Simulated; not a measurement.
# Al2O3 (R-3c): Hf_Al, q = +1

Wanted: the geometry of Hf_Al at charge +1 in Al2O3 (R-3c), and the states that it brings. We take a cell of 80 host atoms with 1 Al taken out and 1 Hf put in.

Method: plane-wave PAW DFT, PBEsol; relaxation and single points of a defect supercell at fixed charge in a uniform background.

### Step 1. Set-up

The cell holds 80 atoms: 31 Al, 1 Hf and 48 O. Cell: a = 10.278 Å, b = 10.278 Å, c = 10.278 Å, α = 55.3°, β = 55.3°, γ = 55.3°. It derives from Al2O3 (space group R-3c). Nearest the centre at fractional (0.426, 0.426, 0.426): Hf2 at 0.00 Å, O49 at 1.86 Å, O20 at 1.86 Å, O26 at 1.86 Å, O47 at 1.97 Å, O25 at 1.97 Å, O18 at 1.97 Å, Al1 at 2.66 Å. The cell carries charge +1.

The host's dielectric constants go in as inputs: (3.29, 3.29, 3.26) for the electrons alone, (9.66, 9.66, 11.75) with the ions, from a response run on this crystal (DFPT, PBEsol) at that run's own cell.

The cell's shortest repeat is 9.5 Å.

### Step 2. Geometry, PBEsol

Each atom starts 0.05 Å or so off its site in a random direction: a symmetric start keeps its symmetry, and would miss off-centre moves and Jahn–Teller distortions. Forces are taken at one point at (¼, ¼, ¼). The cell holds 1 electron fewer than the neutral one, with a uniform background that keeps it neutral on the whole.

Input file qp1.relax/input.yaml:

```yaml
crystal:
  lattice:
    - [4.77330533, 2.75586912, 8.67524507]
    - [-4.77330533, 2.75586912, 8.67524507]
    - [0.0, -5.51173823, 8.67524507]
  atoms:
    - { symbol: Al, position: [0.3239766, 0.3239766, 0.3239766] }
    - { symbol: Hf, position: [0.4260234, 0.4260234, 0.4260234] }
    - { symbol: Al, position: [0.0739766, 0.0739766, 0.0739766] }
    - { symbol: Al, position: [0.1760234, 0.1760234, 0.1760234] }
    - { symbol: O, position: [0.22208415, 0.02791585, 0.375] }
    - { symbol: O, position: [0.47208415, 0.125, 0.27791585] }
    - { symbol: O, position: [0.02791585, 0.375, 0.22208415] }
    - { symbol: O, position: [0.375, 0.22208415, 0.02791585] }
    - { symbol: O, position: [0.125, 0.27791585, 0.47208415] }
    - { symbol: O, position: [0.27791585, 0.47208415, 0.125] }
    - { symbol: Al, position: [0.3239766, 0.3239766, 0.8239766] }
    - { symbol: Al, position: [0.4260234, 0.4260234, 0.9260234] }
    - { symbol: Al, position: [0.0739766, 0.0739766, 0.5739766] }
    - { symbol: Al, position: [0.1760234, 0.1760234, 0.6760234] }
    - { symbol: O, position: [0.22208415, 0.02791585, 0.875] }
    - { symbol: O, position: [0.47208415, 0.125, 0.77791585] }
    - { symbol: O, position: [0.02791585, 0.375, 0.72208415] }
    - { symbol: O, position: [0.375, 0.22208415, 0.52791585] }
    - { symbol: O, position: [0.125, 0.27791585, 0.97208415] }
    - { symbol: O, position: [0.27791585, 0.47208415, 0.625] }
    - { symbol: Al, position: [0.3239766, 0.8239766, 0.3239766] }
    - { symbol: Al, position: [0.4260234, 0.9260234, 0.4260234] }
    - { symbol: Al, position: [0.0739766, 0.5739766, 0.0739766] }
    - { symbol: Al, position: [0.1760234, 0.6760234, 0.1760234] }
    - { symbol: O, position: [0.22208415, 0.52791585, 0.375] }
    - { symbol: O, position: [0.47208415, 0.625, 0.27791585] }
    - { symbol: O, position: [0.02791585, 0.875, 0.22208415] }
    - { symbol: O, position: [0.375, 0.72208415, 0.02791585] }
    - { symbol: O, position: [0.125, 0.77791585, 0.47208415] }
    - { symbol: O, position: [0.27791585, 0.97208415, 0.125] }
    - { symbol: Al, position: [0.3239766, 0.8239766, 0.8239766] }
    - { symbol: Al, position: [0.4260234, 0.9260234, 0.9260234] }
    - { symbol: Al, position: [0.0739766, 0.5739766, 0.5739766] }
    - { symbol: Al, position: [0.1760234, 0.6760234, 0.6760234] }
    - { symbol: O, position: [0.22208415, 0.52791585, 0.875] }
    - { symbol: O, position: [0.47208415, 0.625, 0.77791585] }
    - { symbol: O, position: [0.02791585, 0.875, 0.72208415] }
    - { symbol: O, position: [0.375, 0.72208415, 0.52791585] }
    - { symbol: O, position: [0.125, 0.77791585, 0.97208415] }
    - { symbol: O, position: [0.27791585, 0.97208415, 0.625] }
    - { symbol: Al, position: [0.8239766, 0.3239766, 0.3239766] }
    - { symbol: Al, position: [0.9260234, 0.4260234, 0.4260234] }
    - { symbol: Al, position: [0.5739766, 0.0739766, 0.0739766] }
    - { symbol: Al, position: [0.6760234, 0.1760234, 0.1760234] }
    - { symbol: O, position: [0.72208415, 0.02791585, 0.375] }
    - { symbol: O, position: [0.97208415, 0.125, 0.27791585] }
    - { symbol: O, position: [0.52791585, 0.375, 0.22208415] }
    - { symbol: O, position: [0.875, 0.22208415, 0.02791585] }
    - { symbol: O, position: [0.625, 0.27791585, 0.47208415] }
    - { symbol: O, position: [0.77791585, 0.47208415, 0.125] }
    - { symbol: Al, position: [0.8239766, 0.3239766, 0.8239766] }
    - { symbol: Al, position: [0.9260234, 0.4260234, 0.9260234] }
    - { symbol: Al, position: [0.5739766, 0.0739766, 0.5739766] }
    - { symbol: Al, position: [0.6760234, 0.1760234, 0.6760234] }
    - { symbol: O, position: [0.72208415, 0.02791585, 0.875] }
    - { symbol: O, position: [0.97208415, 0.125, 0.77791585] }
    - { symbol: O, position: [0.52791585, 0.375, 0.72208415] }
    - { symbol: O, position: [0.875, 0.22208415, 0.52791585] }
    - { symbol: O, position: [0.625, 0.27791585, 0.97208415] }
    - { symbol: O, position: [0.77791585, 0.47208415, 0.625] }
    - { symbol: Al, position: [0.8239766, 0.8239766, 0.3239766] }
    - { symbol: Al, position: [0.9260234, 0.9260234, 0.4260234] }
    - { symbol: Al, position: [0.5739766, 0.5739766, 0.0739766] }
    - { symbol: Al, position: [0.6760234, 0.6760234, 0.1760234] }
    - { symbol: O, position: [0.72208415, 0.52791585, 0.375] }
    - { symbol: O, position: [0.97208415, 0.625, 0.27791585] }
    - { symbol: O, position: [0.52791585, 0.875, 0.22208415] }
    - { symbol: O, position: [0.875, 0.72208415, 0.02791585] }
    - { symbol: O, position: [0.625, 0.77791585, 0.47208415] }
    - { symbol: O, position: [0.77791585, 0.97208415, 0.125] }
    - { symbol: Al, position: [0.8239766, 0.8239766, 0.8239766] }
    - { symbol: Al, position: [0.9260234, 0.9260234, 0.9260234] }
    - { symbol: Al, position: [0.5739766, 0.5739766, 0.5739766] }
    - { symbol: Al, position: [0.6760234, 0.6760234, 0.6760234] }
    - { symbol: O, position: [0.72208415, 0.52791585, 0.875] }
    - { symbol: O, position: [0.97208415, 0.625, 0.77791585] }
    - { symbol: O, position: [0.52791585, 0.875, 0.72208415] }
    - { symbol: O, position: [0.875, 0.72208415, 0.52791585] }
    - { symbol: O, position: [0.625, 0.77791585, 0.97208415] }
    - { symbol: O, position: [0.77791585, 0.97208415, 0.625] }
  host:
    repeats: [2, 2, 2]
    atoms:
      - { symbol: Al, position: [0.6479532, 0.6479532, 0.6479532] }
      - { symbol: Al, position: [0.8520468, 0.8520468, 0.8520468] }
      # ... 8 more atoms of the perfect host
total_charge: 1
basis:
  ecutwfc: 420
  xc_grid: 2
hamiltonian:
  xc: pbesol
  pseudopotentials: { kind: paw, paw: { folder: soft_1 }, xc_functional: pbe }
kpoints:
  mp_grid: { grid: [1, 1, 1], shift: [0.25, 0.25, 0.25] }
scf:
  occupations: { method: fixed }
  max_iter: 100
output:
  forces: true
  charged_corrections:
    epsilon: [3.29, 3.29, 3.26]
    static_epsilon: [9.66, 9.66, 11.75]
    defect_position: [0.426023, 0.426023, 0.426023]
relax:
  f_tol: 0.02
  max_steps: 80
  random_displacement: { amplitude: 0.05, seed: 2023 }
checkpoint:
  write: "../qp1.relax.run"
  compress: false
  write_wavefunctions: true
  write_every: 100000
```

Run with:

```sh
> dft run input.yaml --threads 4 --pin off --max-ram 7536MiB --backend cpu --events-out ev --progress --plain --runs-dir out
```

Numbers of over 12 decimals in the logs are rounded to 6 here.

The log of the run:

```text
[... repeated set-up lines and file paths are left out, and long positions are rounded to six places ...]
Engine: dft, aarch64-unknown-linux-gnu
Pseudopotentials: kind: paw
Pseudopotential: Al, paw, valence charge 3, recommended cutoff 420 eV (normal), soft_1/Al.paw
Pseudopotential: Hf, paw, valence charge 26, recommended cutoff 420 eV (normal), soft_1/Hf.paw
Pseudopotential: O, paw, valence charge 6, recommended cutoff 420 eV (normal), soft_1/O.paw
Functional definition: PBEsol
  exchange = pbesol_x
  correlation = pbesol_c
Crystal: 80 atoms, lattice volume = 684.717 Å³
Basis set: ecut = 420 eV, 13355 PW (Γ), exchange–correlation on 144×144×144 points (8 copies of the dense FFT grid, shifted against one another)
Bands: 283, of which v1, the nominal top of the filled ones, is band 203 counted from 1 (202 counted from 0)
Symmetry: 1 space group operations
k-points: 1
Non-local potential: Al, projectors of the file, l = 0: 2, l = 1: 2, l = 2: 1
Non-local potential: Hf, projectors of the file, l = 0: 3, l = 1: 2, l = 2: 2, l = 3: 3
Non-local potential: O, projectors of the file, l = 0: 2, l = 1: 2, l = 2: 1
PAW form: soft (Blöchl's): semilocal exchange-correlation on the pseudo side does not see the compensation charge
PAW frozen core: Al, regenerated for the run's functional, and the local potential with it (the file was generated under x = pbe(κ = 0.804, μ = 0.219515), c = pbe(β = 0.066725))
PAW frozen core: Hf, regenerated for the run's functional, and the local potential with it (the file was generated under x = pbe(κ = 0.804, μ = 0.219515), c = pbe(β = 0.066725))
PAW frozen core: O, regenerated for the run's functional, and the local potential with it (the file was generated under x = pbe(κ = 0.804, μ = 0.219515), c = pbe(β = 0.066725))
PAW one-centre angular grid: Al, 110 points (default); XC on 64 Gauss nodes
PAW one-centre angular grid: Hf, 590 points (default); XC on 64 Gauss nodes
PAW one-centre angular grid: O, 110 points (default); XC on 64 Gauss nodes
Initial density: superposition of atomic densities (chi_scale 0.1, normalization cell, long waves kept (reshape's long-wave potential 0.74 eV rms))
Initial wavefunctions: pseudopotential atomic-orbital guess
Functional: x = pbesol(κ = 0.804, μ = 0.123457), c = pbesol(β = 0.046)
SCF iter   1: F=—  HF=-58981.751451 eV  |F-HF|=—  |Δ(HF+E_count)|=         —  Δρ=1.63e-1  dr2=4.88e2  ethr=3.10e-3  ⟨swp⟩=5.0  Hψ=918  notcnv=0  defer=77
preconditioner: auto → Resta (q_TF=auto, 2.501 Å⁻¹)  ε∞=3.5  [insulator: Δε(μ)=0.050 eV  Ē_g=17.686 eV  n_scr=174 (ndim 8)  ℏωp=27.8 eV  f_vac=0.000  ε∞_Penn≈3.5]
SCF iter   2: F=—  HF=-58929.043067 eV  |F-HF|=—  |Δ(HF+E_count)|=    5.27e1  Δρ=6.97e-2  dr2=3.91e1  ethr=3.10e-3  ⟨swp⟩=4.0  Hψ=726  notcnv=0  defer=77
SCF iter   3: F=—  HF=-58914.536451 eV  |F-HF|=—  |Δ(HF+E_count)|=    1.45e1  Δρ=3.61e-2  dr2=7.67e0  ethr=3.10e-3  ⟨swp⟩=5.0  Hψ=663  notcnv=0  defer=75
SCF iter   4: F=—  HF=-58912.874453 eV  |F-HF|=—  |Δ(HF+E_count)|=    1.66e0  Δρ=2.03e-2  dr2=2.46e0  ethr=1.89e-3  ⟨swp⟩=2.0  Hψ=498  notcnv=0  defer=76
SCF iter   5: F=—  HF=-58912.350927 eV  |F-HF|=—  |Δ(HF+E_count)|=   5.24e-1  Δρ=6.03e-3  dr2=2.38e-1  ethr=6.05e-4  ⟨swp⟩=3.0  Hψ=501  notcnv=0  defer=77
SCF iter   6: F=—  HF=-58912.305468 eV  |F-HF|=—  |Δ(HF+E_count)|=   4.55e-2  Δρ=2.05e-3  dr2=1.74e-2  ethr=5.87e-5  ⟨swp⟩=3.0  Hψ=414  notcnv=0  defer=78
SCF iter   7: F=—  HF=-58912.304363 eV  |F-HF|=—  |Δ(HF+E_count)|=   1.11e-3  Δρ=6.42e-4  dr2=2.53e-3  ethr=4.28e-6  ⟨swp⟩=2.0  Hψ=412  notcnv=0  defer=78
SCF iter   8: F=—  HF=-58912.304747 eV  |F-HF|=—  |Δ(HF+E_count)|=   3.84e-4  Δρ=2.18e-4  dr2=2.74e-4  ethr=6.23e-7  ⟨swp⟩=2.0  Hψ=488  notcnv=0  defer=78
SCF iter   9: F=—  HF=-58912.304836 eV  |F-HF|=—  |Δ(HF+E_count)|=   8.86e-5  Δρ=1.34e-4  dr2=8.71e-5  ethr=6.75e-8  ⟨swp⟩=2.0  Hψ=409  notcnv=0  defer=78
SCF iter  10: F=-58912.304814 eV  HF=-58912.304813 eV  |F-HF|=1.07e-6  |Δ(HF+E_count)|=   2.31e-5  Δρ=2.91e-5  dr2=3.85e-6  ethr=2.46e-9  ⟨swp⟩=3.0  Hψ=889  notcnv=0
SCF 1 converged in 10 iterations: F = -58912.304814 eV  dr2 = 3.85e-6
  greatest PAW one-centre occupation: 0.999 electrons in one spin orbital (limit 2), on the Hf atom at site 1 (counted from 0), in its partial waves of l = 0
relax step   1: F+E_penalty+E_count = -58912.30481373 eV  Δ(F+E_penalty+E_count) = +0.000e0 eV  max|allowed force component| = 3.905e0 eV/Å  Δτ_max = 0.0000 Å  (10 SCF iters, dr2 threshold 1.00e-5 eV, accepted)
[... the SCF cycles and remarks between the steps are left out from here to the last step ...]
relax step   2: F+E_penalty+E_count = -58914.75521024 eV  Δ(F+E_penalty+E_count) = -2.450e0 eV  max|allowed force component| = 1.408e0 eV/Å  Δτ_max = 0.1098 Å  (7 SCF iters, dr2 threshold 1.00e-4 eV, accepted)
relax step   3: F+E_penalty+E_count = -58915.51176291 eV  Δ(F+E_penalty+E_count) = -7.566e-1 eV  max|allowed force component| = 2.968e-1 eV/Å  Δτ_max = 0.0715 Å  (6 SCF iters, dr2 threshold 1.00e-4 eV, accepted)
relax step   4: F+E_penalty+E_count = -58915.51603705 eV  Δ(F+E_penalty+E_count) = -4.274e-3 eV  max|allowed force component| = 2.167e-2 eV/Å  Δτ_max = 0.0190 Å  (5 SCF iters, dr2 threshold 5.51e-6 eV, accepted)
SCF iter   1: F=—  HF=-58915.515859 eV  |F-HF|=—  |Δ(HF+E_count)|=         —  Δρ=3.28e-4  dr2=5.39e-4  ethr=5.22e-6  ⟨swp⟩=4.0  Hψ=354  notcnv=0  defer=77
SCF iter   2: F=—  HF=-58915.515679 eV  |F-HF|=—  |Δ(HF+E_count)|=   1.80e-4  Δρ=1.00e-4  dr2=5.50e-5  ethr=1.33e-7  ⟨swp⟩=2.0  Hψ=496  notcnv=0  defer=77
SCF iter   3: F=—  HF=-58915.516186 eV  |F-HF|=—  |Δ(HF+E_count)|=   5.07e-4  Δρ=3.72e-5  dr2=6.25e-6  ethr=1.36e-8  ⟨swp⟩=2.0  Hψ=412  notcnv=0  defer=77
SCF iter   4: F=—  HF=-58915.516188 eV  |F-HF|=—  |Δ(HF+E_count)|=   2.25e-6  Δρ=2.68e-5  dr2=3.22e-6  ethr=1.54e-9  ⟨swp⟩=2.0  Hψ=410  notcnv=0  defer=77
SCF iter   5: F=-58915.516187 eV  HF=-58915.516187 eV  |F-HF|=8.52e-8  |Δ(HF+E_count)|=   8.60e-7  Δρ=3.79e-6  dr2=7.64e-8  ethr=2.46e-11  ⟨swp⟩=3.0  Hψ=1009  notcnv=0
SCF 5 converged in 5 iterations: F = -58915.516187 eV  dr2 = 7.64e-8
relax step   5: F+E_penalty+E_count = -58915.51618736 eV  Δ(F+E_penalty+E_count) = -1.503e-4 eV  max|allowed force component| = 3.930e-3 eV/Å  Δτ_max = 0.0021 Å  (5 SCF iters, accepted)
NSCF: frozen V_eff on 1 k-points
the band table was solved once a step of the walk had ended and its energy, with any forces and stress, was formed, with the checks that follow a solve (1444 applications of the Hamiltonian). They found nothing against the state; [...]
SCF converged after 5 iterations
Free energy (F): -58915.516187 eV
Harris-Foulkes:  -58915.516187 eV  (|F-HF|=8.52e-8)
Internal energy: -58915.516187 eV  (E = F + TS)
E sigma→0 (E₀):  -58915.516187 eV
Fermi energy:    7.910089 eV
--- Per-component energies (eV) ---
  E_band       = 362.493612
  E_kinetic    = 9471.458352
  E_local      = -25413.317241  (includes V_loc(G=0)·N_el)
  E_nonlocal   = 2890.301969
  E_hartree    = 10669.949893
  E_xc         = -4900.062871
  E_vxc        = -5630.378736  (∫ρ·V_xc dr)
  E_paw        = -29304.644029  (= ΣΔE_a)
  E_vpaw       = -2295.517300  (= ΣTr[D̂ρ^β])
  E_aug_tail   = 0.038114  (compensation charges beyond the density's cutoff)
  E_ewald      = -22332.778562
  E_core_change = 3.538187  (= ΣΔE_core)
  E_smearing   = -0.000000  (= −TS)
  E_closure    = -0.000000  (closes the sum)
  E_deformation_potential = 19.028216  (in the stress; not in F)
  Σ components = -58915.516187   (vs F -58915.516187, Δ=0.00e0)
--- Forces (eV/Å), atoms counted from 1 ---
  atom   1  Al     0.00002427     0.00005309     0.00393160
  atom   2  Hf     0.00055525    -0.00008743     0.00140551
  [... 15 atoms left out ...]
  atom  18  O      0.00058599    -0.00213476    -0.00200429
  [... 1 atom left out ...]
  atom  20  O      0.00072365    -0.00130443     0.00079669
  [... 4 atoms left out ...]
  atom  25  O     -0.00210764     0.00051502    -0.00197106
  atom  26  O     -0.00150586    -0.00018765     0.00087432
  [... 20 atoms left out ...]
  atom  47  O      0.00142119     0.00152999    -0.00199837
  [... 1 atom left out ...]
  atom  49  O      0.00047252     0.00142380     0.00084024
  [... 3 atoms left out ...]
  atom  53  Al    -0.00135301     0.00100503     0.00143040
  [... 9 atoms left out ...]
  atom  63  Al    -0.00041450    -0.00164885     0.00141077
  [... 17 atoms left out ...]
  max |Σ_I F_I| component: 1.56e-4 eV/Å
--- Charged-cell corrections in eV (Makov–Payne, q = +1.000 e, ε = [9.660, 9.660, 11.750]) ---
  F (periodic)     = -58915.516187  (uncorrected; the corrections below are reported, never added to it)
  E_corr1          = +0.228800  (monopole, q²α_M/2ε̄L, of the cell on which ε is isotropic)
  F Makov-Payne    = -58915.287388  (F + E_corr1; no measured alignment; for a localised charge, not one spread in a band: unchecked)
  no potential alignment in this run, which stands beside a crystal: run the host's input off dft write-host-input, and read the two finished runs by dft place-levels (neither reads a slab, a wire or a sheet, whose cell leaves a vacuum)
--- Band table (eV) ---
  k-point 0: bands = ["-51.9780", "-21.0228", "-21.0227", "-20.9453", [... 275 left out ...] "20.7304", "20.8293", "20.9262", "21.0387"]
--- Relaxed structure (5 steps of the walk, 5 accepted, 0 SCFs on fresh bases) ---
  F+E_penalty+E_count = -58915.51618736 eV   max|allowed force component| = 3.930e-3 eV/Å
  atoms:
    - { symbol: Al, position: [0.322157, 0.321343, 0.322382] }
    - { symbol: Hf, position: [0.431014, 0.430209, 0.431241] }
    [... 15 atoms left out ...]
    - { symbol: O, position: [0.378946, 0.212403, 0.528756] }
    [... 1 atom left out ...]
    - { symbol: O, position: [0.262932, 0.471061, 0.644599] }
    [... 4 atoms left out ...]
    - { symbol: O, position: [0.213214, 0.527718, 0.379171] }
    - { symbol: O, position: [0.471875, 0.643562, 0.263154] }
    [... 20 atoms left out ...]
    - { symbol: O, position: [0.528532, 0.378133, 0.213439] }
    [... 1 atom left out ...]
    - { symbol: O, position: [0.644371, 0.262118, 0.472101] }
    [... 3 atoms left out ...]
    - { symbol: Al, position: [0.579639, 0.061335, 0.578250] }
    [... 9 atoms left out ...]
    - { symbol: Al, position: [0.578027, 0.578825, 0.062371] }
    [... 17 atoms left out ...]
```

Run time: 42 s. Hardware: 4 threads of Arm Neoverse V2, shared host; peak memory 1.5 GiB; 2.6 min of CPU time.

The steps of the relaxation:

```csv
step,energy less that of the first step (eV),largest force component (eV/Å)
1,0.0000,3.9051
2,-2.4504,1.4079
3,-3.2069,0.2968
4,-3.2112,0.0217
5,-3.2114,0.0039
```

The atoms that moved most (Å, from the sites as typed, ahead of the random displacement, the mean shift of all atoms taken out):

| atom | dx | dy | dz | length |
| --- | --- | --- | --- | --- |
| O26 | -0.093 | 0.135 | 0.029 | 0.167 |
| O20 | -0.071 | -0.149 | 0.029 | 0.167 |
| O49 | 0.164 | 0.013 | 0.029 | 0.167 |
| Hf2 | 0.000 | 0.000 | 0.123 | 0.123 |
| Al33 | -0.076 | -0.053 | -0.026 | 0.096 |
| Al63 | -0.008 | 0.092 | -0.026 | 0.096 |
| Al53 | 0.083 | -0.039 | -0.026 | 0.096 |
| O25 | -0.045 | -0.045 | -0.045 | 0.078 |

The largest force component ends at 0.0039 eV/Å, within the tolerance of 0.02 eV/Å. The energy fell by 3.21 eV, counted from the randomly displaced start.

Neighbours of Hf2 at the end:

| atom | distance (Å) |
| --- | --- |
| O26 | 1.971 |
| O20 | 1.971 |
| O49 | 1.971 |
| O25 | 2.122 |
| O47 | 2.122 |
| O18 | 2.122 |
| Al1 | 2.833 |
| Al33 | 2.918 |
| Al63 | 2.918 |
| Al53 | 2.918 |

[end of part 1 of 2]

[Logs are printed without paths, hosts, clocks, repeated set-up lines and the standing remarks that a program may print on its own settings, such as how far it seeks lower states.]

[Hosts, paths, dates, database ids (printed as entryN), source tags and the programs' standing remarks are cut or masked in the printed files.]

[A defect's name tells the site on which it was built; relaxed atoms can leave that site.]

[For some hosts the program warned that the k-mesh of the response run may be too coarse for force constants and the static dielectric constant; such warnings are not shown here.]
